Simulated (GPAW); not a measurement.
## A GW chain in GPAW: Li3As (P6_3/mmc)

How does a plane-wave GW calculation on Li3As (P6_3/mmc) run from the first input to the gap?

Method: LDA and many-body steps on it, plane waves, in GPAW 26.7.0.

The database entry behind the starting cell is an old determination (1937), so it need not match the best structure at ambient conditions.

## Step 1: The starting structure

It takes space group P6_3/mmc (No. 194, hexagonal). The conventional cell has a = 4.387 Å, b = 4.387 Å, c = 7.810 Å, α = 90.00°, β = 90.00°, γ = 120.00°. Nearest to Li lie 3 As at 2.53 Å and 6 Li at 2.80 Å. Li has 4 Li at 2.39 to 2.80 Å and 4 As at 2.71 to 2.80 Å nearest. Nearest to As lie 11 Li at 2.53 to 2.80 Å. Farther neighbours are not listed.

The cell and positions come from the Crystallography Open Database and are kept as given unless a step says otherwise.

## Step 2: Ground state

This step: GPAW 26.7.0; DFT, LDA, plane waves, PAW.

The ground-state density comes first.

The input, run.py:

```python
import json
import numpy as np
from gpaw.mpi import world
from ase import Atoms
from gpaw import GPAW, PW, FermiDirac

atoms = Atoms(['Li', 'Li', 'Li', 'Li', 'Li', 'Li', 'As', 'As'],
    cell=[[4.3870000000, 0.0000000000, 0.0000000000],
      [-2.1935000000, 3.7992534464, 0.0000000000],
      [0.0000000000, 0.0000000000, 7.8100000000]],
    scaled_positions=[[0.0000000000, 0.0000000000, 0.2500000000],
      [0.0000000000, 0.0000000000, 0.7500000000],
      [0.3333333333, 0.6666666667, 0.5970000000],
      [0.6666666667, 0.3333333333, 0.0970000000],
      [0.3333333333, 0.6666666667, 0.9030000000],
      [0.6666666667, 0.3333333333, 0.4030000000],
      [0.3333333333, 0.6666666667, 0.2500000000],
      [0.6666666667, 0.3333333333, 0.7500000000]],
    pbc=(True, True, True))
calc = GPAW(mode=PW(600),
    xc='LDA',
    kpts={'size': (6, 6, 4), 'gamma': True},
    occupations=FermiDirac(0.001),
    nbands=-10,
    convergence={'density': 1e-6, 'bands': -3},
    maxiter=100,
    txt='gs.txt')
atoms.calc = calc
res = {'energy': atoms.get_potential_energy()}
kpts = calc.get_ibz_k_points()
res['kpts'] = kpts
res['eigenvalues'] = [calc.get_eigenvalues(kpt=k) for k in range(len(kpts))]
res['n_electrons'] = calc.get_number_of_electrons()
calc.write('gs.gpw')

if world.rank == 0:
    with open('result.json', 'w') as f:
        json.dump(res, f, default=lambda x: x.tolist())
```

The run is started by

```console
mpirun -n 4 gpaw python run.py
```

Numbers of over 12 decimals in the logs are rounded to 6 here.

What it wrote:

```text
__  _  _
 | _ |_)|_||  |
 |__||  | ||/\| - 26.7.0

Input parameters:
  mode=PW(ecut=600.0),
  convergence={'density': 1e-06, 'bands': -3},
  kpts=MonkhorstPack(size=(6, 6, 4), gamma=True),
  maxiter=100,
  nbands=-10,
  occupations=Occupations(name='fermi-dirac', width=0.001, fixmagmom=False),
  xc=XC(name='LDA')
  [... matrices ...]
Diagonalizing LCAO Hamiltonian
Converting LCAO to pw mode

         Li

             As
       LiLi

             Li
         As

       Li    Li

Atoms  # Å, Bohr magnetons
|   | symbol |         x |        y |        z |    initial magnetic moments |
| 0 |     Li |  0.000000 | 0.000000 | 1.952500 | ( 0.0000,  0.0000,  0.0000) |
| 1 |     Li |  0.000000 | 0.000000 | 5.857500 | ( 0.0000,  0.0000,  0.0000) |
| 2 |     Li | -0.000000 | 2.532836 | 4.662570 | ( 0.0000,  0.0000,  0.0000) |
| 3 |     Li |  2.193500 | 1.266418 | 0.757570 | ( 0.0000,  0.0000,  0.0000) |
| 4 |     Li | -0.000000 | 2.532836 | 7.052430 | ( 0.0000,  0.0000,  0.0000) |
| 5 |     Li |  2.193500 | 1.266418 | 3.147430 | ( 0.0000,  0.0000,  0.0000) |
| 6 |     As | -0.000000 | 2.532836 | 1.952500 | ( 0.0000,  0.0000,  0.0000) |
| 7 |     As |  2.193500 | 1.266418 | 5.857500 | ( 0.0000,  0.0000,  0.0000) |

Unit cell  # Å
| periodic |         x |        y |        z |  lengths |     angles |
|      yes |  4.387000 | 0.000000 | 0.000000 | 4.387000 |  90.000000 |
|      yes | -2.193500 | 3.799253 | 0.000000 | 4.387000 |  90.000000 |
|      yes |  0.000000 | 0.000000 | 7.810000 | 7.810000 | 120.000000 |

Number of symmetries: 12
Symmetry operations  # r_c * U_cc + t_c -> r_c
|    | kind |            matrix            |
|  0 |  σ   |  1, 1, 0,  0,-1, 0,  0, 0, 1 |
|  1 |  S6  |  1, 1, 0, -1, 0, 0,  0, 0,-1 |
|  2 |  E   |  1, 0, 0,  0, 1, 0,  0, 0, 1 |
|  3 |  C2  |  1, 0, 0, -1,-1, 0,  0, 0,-1 |
|  4 |  C2  |  0, 1, 0,  1, 0, 0,  0, 0,-1 |
|  5 |  C3  |  0, 1, 0, -1,-1, 0,  0, 0, 1 |
|  6 |  S6  |  0,-1, 0,  1, 1, 0,  0, 0,-1 |
|  7 |  σ   |  0,-1, 0, -1, 0, 0,  0, 0, 1 |
|  8 |  σ   | -1, 0, 0,  1, 1, 0,  0, 0, 1 |
|  9 |  i   | -1, 0, 0,  0,-1, 0,  0, 0,-1 |
| 10 |  C3  | -1,-1, 0,  1, 0, 0,  0, 0, 1 |
| 11 |  C2  | -1,-1, 0,  0, 1, 0,  0, 0,-1 |

BZ-sampling:
  Number of BZ points: 144
  Number of IBZ points: 24

  Monkhorst-Pack size: [6, 6, 4]
  Monkhorst-Pack shift: [0.083333, 0.083333, 0.125]

K-points  # in reciprocal-cell coordinates
|     |                                coordinates |     weight |
|   0 | (  0.00000000,   0.00000000,   0.00000000) | 0.00694444 |
|   1 | (  0.00000000,   0.00000000,   0.25000000) | 0.01388889 |
|   2 | (  0.00000000,   0.00000000,   0.50000000) | 0.00694444 |
|   3 | (  0.16666667,   0.00000000,  -0.25000000) | 0.04166667 |
|   4 | (  0.16666667,   0.00000000,   0.00000000) | 0.04166667 |
|   5 | (  0.16666667,   0.00000000,   0.25000000) | 0.04166667 |
|   6 | (  0.16666667,   0.00000000,   0.50000000) | 0.04166667 |
|   7 | (  0.33333333,  -0.16666667,   0.00000000) | 0.04166667 |
|   8 | (  0.33333333,  -0.16666667,   0.25000000) | 0.08333333 |
|   9 | (  0.33333333,  -0.16666667,   0.50000000) | 0.04166667 |
| ... |                                            |            |
|  23 | (  0.50000000,   0.50000000,   0.50000000) | 0.02083333 |

Plane wave coefficients: 4371
Cutoff: 600.0 eV

Spin-components: 1 (collinear spins)
Bands:           18
Projectors:      28
Spin-degeneracy: 2
Datatype:        complex128

  Storage: CPU
  Wave functions: 30_032_640 bytes (7_508_160 per core)
  Projectors: 41_712_000 bytes (10_428_000 per core)
  [... matrices ...]
Parallelization:
  kpt:    4
  domain: 1
  band:   1

Density:
  Valence electrons: 16.0
  Components: 1
  Grid points: [25 25 45]
  Charge: 0.0  # |e|

Potential:
  Grid points: [25 25 45]

species:
  Li:
    name:    Lithium
    Z:       3.0
    valence: 1
    core:    2
    charge:  0.0  # [|e|]
    compensation charges:
      type: gauss
      rc: 0.33  # [Å]
      lmax: 2
    cutoffs:
      filter: 1.91  # [Å]
      core: 2.55  # [Å]
    projectors
    | kind |    occ | energy [eV] | rcut [Å] |
    |   2s |  1.000 |      -2.874 |    1.058 |
    |   2p |  0.000 |      -1.126 |    1.058 |
    |    s |        |      24.338 |    1.058 |

    Using partial waves for Li as LCAO basis

  As:
    name:    Arsenic
    Z:       33.0
    valence: 5
    core:    28
    charge:  0.0  # [|e|]
    compensation charges:
      type: gauss
      rc: 0.33  # [Å]
      lmax: 2
    cutoffs:
      filter: 1.87  # [Å]
      core: 2.96  # [Å]
    projectors
    | kind |    occ | energy [eV] | rcut [Å] |
    |   4s |  2.000 |     -14.691 |    1.058 |
    |   4p |  3.000 |      -5.342 |    1.058 |
    |    s |        |      12.520 |    1.058 |
    |    p |        |      21.869 |    1.058 |
    |    d |        |       0.000 |    1.058 |

    Using partial waves for As as LCAO basis

Reference energy: -124037.468422  # eV

eigensolver:
  PPCG
  Converge bands: -3
  niter=2

density mixing:
  MSR1-Mixer
  Pratt-step length: 0.05
  Maximum mixing coefficient: 0.75
  Old densities: 10
  SVD Regularization: 0.005
  Good broyden scale: 1.0
  Trust region scale: 1.0
  Backstep threshold: 4.0
  History deletion threshold: 6.0
  Fourier metric: weight=20.0, sigma=0.015

occupation numbers:
  Fermi-Dirac:
    width: 0.0010  # eV

poisson solver:
  ecut: 4800.0  # eV

xc functional:
  name: None

Initialization done in: 1.303 s

convergence criteria:
- Maximum integral of absolute [dens]ity change: 1e-06 electrons / valence electron
- Maximum [total energy] change in last 3 cyles: 0.0005 eV / valence electron
- Maximum integral of absolute [eigenst]ate change: 4e-08 eV^2 / valence electron
maximum number of iterations: 100

SCF iterations
|iter     |     time |      energy | eigst |  dens |
|iter:   1|  |  -29.067711 | +0.31 |       |
|iter:   2|  |  -29.040606 | -1.31 | -0.88 |
|iter:   3|  |  -28.844071 | -2.08 | -0.90 |
|iter:   4|  |  -28.833822 | -3.02 | -1.50 |
|iter:   5|  |  -28.833804 | -4.29 | -2.58 |
|iter:   6|  |  -28.833806c| -5.47 | -3.09 |
|iter:   7|  |  -28.833807c| -6.66 | -3.55 |
|iter:   8|  |  -28.833807c| -7.11 | -4.07 |
|iter:   9|  |  -28.833807c| -7.27 | -4.35 |
|iter:  10|  |  -28.833807c| -7.84c| -5.40 |
|iter:  11|  |  -28.833807c| -8.77c| -5.97 |
|iter:  12|  |  -28.833807c| -9.12c| -6.46c|

Converged in 12 steps
SCF loop duration: 7.451 s (0.621 s/step)
Energy contributions relative to reference atoms: (reference = -124037.468422)
  [... matrices ...]
Energy contributions:
  Kinetic:          35.695954
  Coulomb:         -32.413575
  Zero:             -0.072014
  External:          0.000000
  Xc:              -32.044171
  Entropy:          -0.000000
  Spinorbit:         0.000000
  ----------------------------
  Free energy:     -28.833807
  Extrapolated:    -28.833807

dipole moment: (-2.526216, -4.375534, 0.000017)  # |e|*Ang

Fermi level: 2.587
Eigenvalues  # (at kpt = [0.000, 0.000, 0.000])
| band index |      eig [eV] | occ [0-2] |
|          0 |        -7.756 |     2.000 |
|          1 |        -7.440 |     2.000 |
|          2 |        -1.107 |     2.000 |
|          3 |         1.681 |     2.000 |
|          4 |         1.681 |     2.000 |
|          5 |         1.781 |     2.000 |
|          6 |         2.095 |     2.000 |
|          7 |         2.095 |     2.000 |
|          8 |         3.831 |     0.000 |
|          9 |         5.525 |     0.000 |
|         10 |         5.624 |     0.000 |
|         11 |         5.669 |     0.000 |
|         12 |         5.669 |     0.000 |
|         13 |         6.015 |     0.000 |
|         14 |         6.015 |     0.000 |
|         15 |         7.806 |     0.000 |
|        ... |               |           |
|         17 |         7.815 |     0.000 |

Gap: 0.811 eV
Transition (v -> c):
  (s=0, k=0, n=7, [0.00, 0.00, 0.00]) -> (s=0, k=14, n=8, [0.33, 0.33, 0.00])
Direct/indirect transitions are different
Direct gap: 1.736 eV
Transition at: (s=0, k=0, n=7, [0.00, 0.00, 0.00])
# Writing to gs.gpw (mode='')
  [... matrices ...]
```

It took 11 s on 4 MPI ranks of Arm Neoverse V1, shared host; peak memory 0.79 GiB; 42 s of CPU time.

Numbers from this step:

| Property | Result |
| --- | --- |
| total energy | -28.83 eV |
| gap | 0.8110 eV |
| k of the valence top | 0, 0, 0 |
| k of the conduction bottom | 0.3333, 0.3333, 0 |
| least direct gap | 1.736 eV |

The gap is indirect, with the least direct gap 0.92 eV higher.

## Step 3: Empty states on the mesh, 3×3×2 mesh, 164 bands

The sums over transitions need many empty states on a uniform mesh; this step solves for them.

The input, run.py:

```python
import json
import numpy as np
from gpaw.mpi import world
from gpaw import GPAW

calc = GPAW('gs.gpw').fixed_density(kpts={'size': (3, 3, 2), 'gamma': True},
    nbands=191,
    convergence={'bands': 164},
    txt='nscf.txt')
calc.write('full.gpw', mode='all')
res = {}
kpts = calc.get_ibz_k_points()
res['kpts'] = kpts
res['eigenvalues'] = [calc.get_eigenvalues(kpt=k) for k in range(len(kpts))]
res['n_electrons'] = calc.get_number_of_electrons()

if world.rank == 0:
    with open('result.json', 'w') as f:
        json.dump(res, f, default=lambda x: x.tolist())
```

The run is started by

```console
mpirun -n 4 gpaw python run.py
```

What it wrote:

```text
Diagonalizing LCAO Hamiltonian
Converting LCAO to pw mode
convergence criteria:
- Maximum integral of absolute [eigenst]ate change: 4e-08 eV^2 / valence electron
maximum number of iterations: 100

SCF iterations
|iter     |     time |      energy | eigst |  dens |
|iter:   1|  |             | +4.57 |       |
|iter:   2|  |             | +3.36 |       |
|iter:   3|  |             | +2.26 |       |
[...]
|iter:  16|  |             | -6.63 |       |
|iter:  17|  |             | -7.13 |       |
|iter:  18|  |             | -7.42c|       |
SCF steps: 18
  __  _  _
 | _ |_)|_||  |
 |__||  | ||/\| - 26.7.0

Input parameters:
  mode=PW(ecut=600.0),
  convergence={'bands': 164},
  gpts=array([25, 25, 45]),
  kpts=MonkhorstPack(size=(3, 3, 2), gamma=True),
  maxiter=100,
  nbands=191,
  occupations=Occupations(name='fermi-dirac', width=0.001, fixmagmom=False),
  parallel={},
  xc=XC(name='LDA')
# Writing to full.gpw (mode='all')
  [... matrices ...]

timing:  # [seconds]
  Total: 0.072  # ━━━━━━━━━━━━━━━━━━━━━━━━━━━━━━━━━━━━━━━━━━━━━━━━━━━━━━━━━━━
```

It took 52 s on 4 MPI ranks; peak memory 0.87 GiB; 3.4 min of CPU time.

Numbers from this step:

* gap: 0.8110 eV
* k of the valence top: 0, 0, 0
* k of the conduction bottom: 0.3333, 0.3333, 0
* least direct gap: 1.736 eV
* k points computed: 6
* lowest point of the top converged band, above the valence top: 58.3679 eV

On this mesh the gap is 0.811 eV.

## Step 4: Screening and self-energy, 3×3×2 mesh, 154 bands, screening to 65 eV

Now the one-shot GW correction: screening in the RPA, then the self-energy of the levels asked for.

This step: G0W0 on LDA, plane waves, PAW.

The input, run.py:

```python
import json
import numpy as np
from gpaw.mpi import world
from gpaw.response.g0w0 import G0W0

gw = G0W0('full.gpw',
    filename='gw',
    kpts=[0, 4],
    bands=(6, 10),
    ecut=65,
    nbands=154,
    integrate_gamma='WS',
    ppa=True)
gw.calculate()
res = {mode: {k: v for k, v in r.items() if k != 'sigma_eskwn'}
       for mode, r in gw.all_results.items()}

if world.rank == 0:
    with open('result.json', 'w') as f:
        json.dump(res, f, default=lambda x: x.tolist())
```

The run is started by

```console
mpirun -n 4 gpaw python run.py
```

What it wrote:

```text
Using integrator: PointIntegrator
FrequencyGridDescriptor(from 0.000+0.000j to 0.000+27.211j eV, 2 points)
Nonperiodic BCs:  [False False False]
Using integrator: PointIntegrator
FrequencyGridDescriptor(from 0.000+0.000j to 0.000+27.211j eV, 2 points)
Nonperiodic BCs:  [False False False]
  ___  _ _ _
 |   || | | |
 | | || | | |
 |__ ||_____|
 |___|

BZ k-points: Symmetries present (total): 12

  [... matrices ...]
18 k-points: 3 x 3 x 2 Monkhorst-Pack grid + [0.000000,0.000000,1/4]
6 k-points in the irreducible part of the Brillouin zone
       k-points in crystal coordinates                weights
   0:     0.00000000    0.00000000    0.00000000          1/18
   1:     0.00000000    0.00000000    0.50000000          1/18
   2:     0.33333333    0.00000000    0.00000000          6/18
   3:     0.33333333    0.00000000    0.50000000          6/18
   4:     0.33333333    0.33333333    0.00000000          2/18
   5:     0.33333333    0.33333333    0.50000000          2/18

Distributing spins, k-points and bands (1 x 2 x 4) over 4 processes
Number of blocks: 1

Quasi particle states:
k-points (IBZ indices): [0, 4]
Band range: (6, 10)
  [... matrices ...]
Computational parameters:
Plane wave cut-off: 65 eV
Number of bands: 154
Coulomb cutoff: None
Broadening: 0.1 eV

fxc modes: GW
Kernel: RPA
Using Godby-Needs plasmon-pole approximation:
  Fitting energy: i*E0, E0 = 1.000 Hartree
Summing all q:

Calculating screened Coulomb potential
No Coulomb truncation
FrequencyGridDescriptor(from 0.000+0.000j to 0.000+27.211j eV, 2 points)
Removing empty qpoint cache files...

Calculating chi0 body with:
    Ground state adapter containing:
    Number of spins: 1
    Number of kpoints: 18
    Number of irreducible kpoints: 6
    Number of completely occupied states: 8
    Number of partially occupied states: 8
    Occupied states memory: 3.433228 M / cpu

    Linear response parametrization:
    q_c: [0.0, 0.0, 0.0]
    Number of frequency points: 2
    Planewave cutoff: 65.0
    Number of bands: 154
    Number of planewaves: 149
    Broadening (eta): 1e-06
    comm.size: 4
    kncomm.size: 4
    blockcomm.size: 1

    Memory estimate of potentially large arrays:
        chi0_wGG: 0.677521 M / cpu
Integrating chi0 body.

Symmetries of q_c:
    Direct symmetries (Uq -> q): 12
    Indirect symmetries (TUq -> q): 0
In total 12 allowed symmetries.

  [... matrices ...]
6 groups of equivalent kpoints. 66.666667% reduction.

Integral kind: response function
Integrating chi0 head and wings.

Symmetries of q_c:
    Direct symmetries (Uq -> q): 12
    Indirect symmetries (TUq -> q): 0
In total 12 allowed symmetries.

  [... matrices ...]
6 groups of equivalent kpoints. 66.666667% reduction.

Integral kind: response function wings

Calculating chi0 body with:
    Ground state adapter containing:
    Number of spins: 1
    Number of kpoints: 18
    Number of irreducible kpoints: 6
    Number of completely occupied states: 8
    Number of partially occupied states: 8
    Occupied states memory: 3.433228 M / cpu

[... the further q-points ...]

Results:
f:      Occupation numbers
eps:     KS-eigenvalues [eV]
vxc:     KS vxc [eV]
exx:     Exact exchange [eV]
sigma:   Self-energies [eV]
dsigma:  Self-energy derivatives
Z:       Renormalization factors
qp:      QP-energies [eV]

k-point 0 (0): (0.000, 0.000, 0.000)                GW
band       f     eps     vxc     exx   sigma  dsigma       Z      qp
                                                                   GW
   6   1.000   2.095 -13.042 -14.829   1.451  -0.299   0.770   1.836
   7   1.000   2.095 -13.042 -14.829   1.451  -0.299   0.770   1.836
   8   0.000   3.831  -9.913  -5.930  -3.377  -0.276   0.783   4.306
   9   0.000   5.525  -9.237  -4.578  -3.829  -0.290   0.775   6.169

k-point 1 (4): (0.333, 0.333, 0.000)                GW
band       f     eps     vxc     exx   sigma  dsigma       Z      qp
                                                                   GW
   6   1.000   0.758 -11.318 -13.489   1.629  -0.318   0.759   0.347
   7   1.000   0.758 -11.318 -13.489   1.629  -0.318   0.759   0.347
   8   0.000   2.906  -7.110  -3.645  -3.132  -0.268   0.788   3.168
   9   0.000   6.796  -9.232  -4.122  -4.245  -0.293   0.774   7.465
```

Run time: 22 s. Hardware: 4 MPI ranks; peak memory 1.4 GiB; 87 s of CPU time.

Numbers from this step:

| Item | Value |
| --- | --- |
| G0W0 gap on the points computed | 1.332 eV |
| least direct G0W0 gap on the computed points | 2.469 eV |
| Z at the valence top | 0.7696 |
| Z at the conduction bottom | 0.7884 |
| starting gap on the mesh | 0.8110 eV |
| k of the valence top | 0, 0, 0 |
| k of the conduction bottom | 0.3333, 0.3333, 0 |

The gap on the mesh goes from 0.81 eV to 1.33 eV, a correction of +0.52 eV.

Limits: finite bands, cutoff and mesh; no spin-orbit coupling; coarse k mesh. v1 is the top filled band, c1 the lowest empty one. Levels before and after the correction, in eV, zero at the valence-band top of each column:

|  | conduction bottom | valence top |
| --- | --- | --- |
| Kohn-Sham | 0.81 | 0.00 |
| G0W0 | 1.33 | 0.00 |

```
                           level  energy (eV)
Kohn-Sham                Γ v2-v1        0.000
Kohn-Sham                   Γ c1        1.736
Kohn-Sham                   Γ c2        3.430
Kohn-Sham  (0.333 0.333 0) v2-v1       -1.337
Kohn-Sham     (0.333 0.333 0) c1        0.811
Kohn-Sham     (0.333 0.333 0) c2        4.700
     G0W0                Γ v2-v1        0.000
     G0W0                   Γ c1        2.469
     G0W0                   Γ c2        4.332
     G0W0  (0.333 0.333 0) v2-v1       -1.490
     G0W0     (0.333 0.333 0) c1        1.332
     G0W0     (0.333 0.333 0) c2        5.628
```

## Step 5: Where the time went

Times are wall times on 4 MPI ranks of Arm Neoverse V1, shared host, good to a factor of about two.

| step | time | share | memory (GiB) |
| --- | --- | --- | --- |
| ground state | 11 s | 13 % | 0.79 |
| empty states on the mesh | 52 s | 62 % | 0.87 |
| screening and self-energy | 22 s | 26 % | 1.4 |

## Step 6: What came out

| Quantity | Value |
| --- | --- |
| LDA gap | 0.81 eV, indirect |
| G0W0 gap on the mesh | 1.33 eV |
| GW settings | 3×3×2 mesh, 154 bands, screening to 65 eV, Godby-Needs plasmon pole |
| known limits | not at the basis limit; no spin-orbit coupling; coarse k mesh |

**Reading.** G0W0 moves the gap on the mesh from 0.81 eV to 1.33 eV (+0.52 eV), with Z of 0.77 and 0.79 at the edges. Only 2 of the mesh's irreducible points were corrected, so a valley elsewhere could overtake. The dearest step here is «empty states on the mesh». Bands and cutoff are finite, so the gap is not at the basis limit. The miss can reach some tenths of an eV and take either sign; the mesh is an error of its own. These stock PAW sets were not made for GW; the filled d or f shell of As lies in the frozen core, which bears on start and correction. In the G0W0 run levels were corrected at 2 k points alone, so a gap called «on the mesh» is the least over those, and an edge elsewhere would be missed. The 3×3×2 mesh is coarse for this cell, which bears on the long-range parts of exchange and screening. The many-body steps are scalar-relativistic: spin-orbit coupling is not in them.

[Paths, hosts, dates, memory and timing lines, banners, echoed tables and standing remarks are left out of the program output.]

[Logs are printed without paths, hosts, clocks, repeated set-up lines and the standing remarks that a program may print on its own settings, such as how far it seeks lower states.]

[Runs of the session that timed out or met a known fault of the program may be left out.]

[Hosts, paths, dates, database ids (printed as entryN), source tags and the programs' standing remarks are cut or masked in the printed files.]
